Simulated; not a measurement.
**InAgTe2 (I-42d): the PBE gap against the k mesh of the density**

Aim: see how gap, energy and time of InAgTe2 (I-42d) follow the k mesh of the density.

Method: DFT, PBE, plane waves, PAW; PAW set soft_1.

Report form: the programs' logs are mostly left out.

**1. Set-up**

Symmetry: I-42d, No. 122, tetragonal system. Conventional cell: a = 6.467 Å, b = 6.467 Å, c = 12.633 Å, α = 90.00°, β = 90.00°, γ = 90.00°. Nearest to In lie 4 Te at 2.74 Å. Nearest to Ag lie 4 Te at 2.82 Å. Nearest to Te lie 2 In at 2.74 Å and 2 Ag at 2.82 Å. Farther neighbours and most contacts between anions are not listed.

The cell and positions come from the Crystallography Open Database and are kept as given unless a step says otherwise. Spin-orbit coupling is left out unless a step names it.

**2. k mesh of the density: 2×2×2**

Contents of input.yaml:

```yaml
crystal:
  lattice:
    - [-3.2336, 3.2336, 6.31655]
    - [3.2336, -3.2336, 6.31655]
    - [3.2336, 3.2336, -6.31655]
  atoms:
    - { symbol: In, position: [0.5, 0.5, 0.0] }
    - { symbol: In, position: [0.25, 0.75, 0.5] }
    - { symbol: Ag, position: [0.0, 0.0, 0.0] }
    - { symbol: Ag, position: [0.75, 0.25, 0.5] }
    - { symbol: Te, position: [0.375, 0.3868, 0.5118] }
    - { symbol: Te, position: [0.6132, 0.125, 0.9882] }
    - { symbol: Te, position: [0.875, 0.8632, 0.4882] }
    - { symbol: Te, position: [0.1368, 0.625, 0.0118] }
kpoints:
  mp_grid: { grid: [2, 2, 2] }
  band_path:
    path:
      - [0.0, 0.0, 0.0]
      - [0.0, 0.0, 0.5]
      - [0.25, 0.25, 0.25]
      - [0.0, 0.5, 0.0]
      - [0.5, 0.5, -0.5]
      - [0.31551681, 0.68448319, -0.31551681]
      - [-0.31551681, 0.31551681, 0.31551681]
      - [-0.13103361, 0.13103361, 0.5]
    npoints: 1
hamiltonian:
  xc: pbe
  pseudopotentials: { kind: paw, paw: { folder: soft_1 } }
scf:
  occupations: { method: fixed }
  n_extra_bands: 6
output:
  eigenvalues: true
```

On the command line:

```sh
> dft run input.yaml --threads 3 --pin off --max-ram 92160MiB --backend cuda --events-out ev --progress --plain --runs-dir out --devices 1 --max-vram 13GiB
```

Elapsed: 3.9 s, on 1 × NVIDIA H100 80GB HBM3 (shared by 6 runs) with 3 threads of AMD EPYC 7R13 (Zen 3), shared host; peak memory 0.94 GiB.

This step gave:

| Quantity | Value |
| --- | --- |
| gap | 0.4070 eV |
| valence top at | Γ |
| conduction bottom at | Γ |
| least direct gap | 0.4070 eV |

The gap is direct, at Γ.

**3. k mesh of the density: 4×4×4**

input.yaml, as its differences from that of step 2:

```diff
@@ -15,3 +15,3 @@
 kpoints:
-  mp_grid: { grid: [2, 2, 2] }
+  mp_grid: { grid: [4, 4, 4] }
   band_path:
```

Elapsed: 5.2 s, on 1 × NVIDIA H100 80GB HBM3 (shared by 6 runs) with 3 threads; peak memory 0.97 GiB.

This step gave:

```
gap                  : 0.4179 eV
valence top at       : Γ
conduction bottom at : Γ
least direct gap     : 0.4179 eV
```

The gap is 0.418 eV, +0.011 eV from the run before at this level.

**4. k mesh of the density: 6×6×6 (the default)**

input.yaml, the sections that differ from step 3:

```yaml
kpoints:
  mp_grid: { grid: [6, 6, 6] }
  band_path:
    path:
      - [[0.0, 0.0, 0.0], [0.0, 0.0, 0.5], [0.25, 0.25, 0.25], [0.0, 0.5, 0.0], [0.0, 0.0, 0.0], [0.5, 0.5, -0.5], [0.31551681, 0.68448319, -0.31551681]]
      - [[-0.31551681, 0.31551681, 0.31551681], [0.0, 0.0, 0.0]]
      - [[0.0, 0.0, 0.5], [-0.13103361, 0.13103361, 0.5]]
      - [[0.5, 0.5, -0.13103361], [0.5, 0.5, -0.5]]
    npoints: 10
scf:
  occupations: { method: fermi_dirac, width: 0.02 }
  n_extra_bands: 6
output:
  eigenvalues: true
  write_density: true
  write_potential: true
  elf: true
  volumetric_format: npy
# crystal, hamiltonian: as in step 3
```

The job ended after 9.8 s (1 × NVIDIA H100 80GB HBM3 (shared by 6 runs) with 3 threads; peak memory 1.2 GiB).

This step gave:

```yaml
gap: 0.4186 eV
valence_top_at: Γ
conduction_bottom_at: Γ
least_direct_gap: 0.4186 eV
```

The gap is 0.419 eV, +0.001 eV from the run before at this level.

**5. k mesh of the density: 8×8×8**

input.yaml, the sections that differ from step 4:

```yaml
kpoints:
  mp_grid: { grid: [8, 8, 8] }
  band_path:
    path:
      - [0.0, 0.0, 0.0]
      - [0.0, 0.0, 0.5]
      - [0.25, 0.25, 0.25]
      - [0.0, 0.5, 0.0]
      - [0.5, 0.5, -0.5]
      - [0.31551681, 0.68448319, -0.31551681]
      - [-0.31551681, 0.31551681, 0.31551681]
      - [-0.13103361, 0.13103361, 0.5]
    npoints: 1
scf:
  occupations: { method: fixed }
  n_extra_bands: 6
# crystal, hamiltonian, output: as in step 4
```

Wall time 11 s (1 × NVIDIA H100 80GB HBM3 (shared by 6 runs) with 3 threads); peak memory 1.3 GiB; 21 s of CPU time.

This step gave:

```yaml
gap: 0.4187 eV
valence_top_at: Γ
conduction_bottom_at: Γ
least_direct_gap: 0.4187 eV
```

The gap is 0.419 eV, as in the run before at this level.

**6. The series**

Differences are against the last row; a negative gap means that bands overlap, and a run with a band path holds that path's time. Times are wall times on 1 × NVIDIA H100 80GB HBM3 (shared by 6 runs) with 3 threads of AMD EPYC 7R13 (Zen 3), shared host, good to a factor of about two.

```
k mesh of the density  gap (eV)  direct gap (eV)  gap error (eV)  energy error (meV/atom)  irreducible k   time
                2×2×2     0.407            0.407          −0.012                    +28.2              4  3.9 s
                4×4×4     0.418            0.418          −0.001                     +0.9             13  5.2 s
                6×6×6     0.419            0.419         −0.0001                     +0.1             30  9.8 s
                8×8×8     0.419            0.419          +0.000                     +0.0             59   11 s
```

**7. What came out**

```json
{"2×2×2": "0.407 eV", "4×4×4": "0.418 eV", "6×6×6": "0.419 eV", "8×8×8": "0.419 eV"}
```

**Reading.** The gap holds to 0.02 eV from 2×2×2 on, the cheapest setting tried. At 2×2×2 the gap is off by −0.012 eV and the energy by +28 meV/atom. The gap is read over the mesh and added points near the edges, so meshes differ mainly through the density and, for a hybrid, the exchange operator.

[Paths, hosts, dates, memory and timing lines, banners, echoed tables and standing remarks are left out of the program output.]

[Logs are printed without paths, hosts, clocks, repeated set-up lines and the standing remarks that a program may print on its own settings, such as how far it seeks lower states.]

[Runs of the session that timed out or met a known fault of the program may be left out.]

[Cells called generated may have been cut or substituted from an entry of the Crystallography Open Database or the Materials Project.]

[Hosts, paths, dates, database ids (printed as entryN), source tags and the programs' standing remarks are cut or masked in the printed files.]
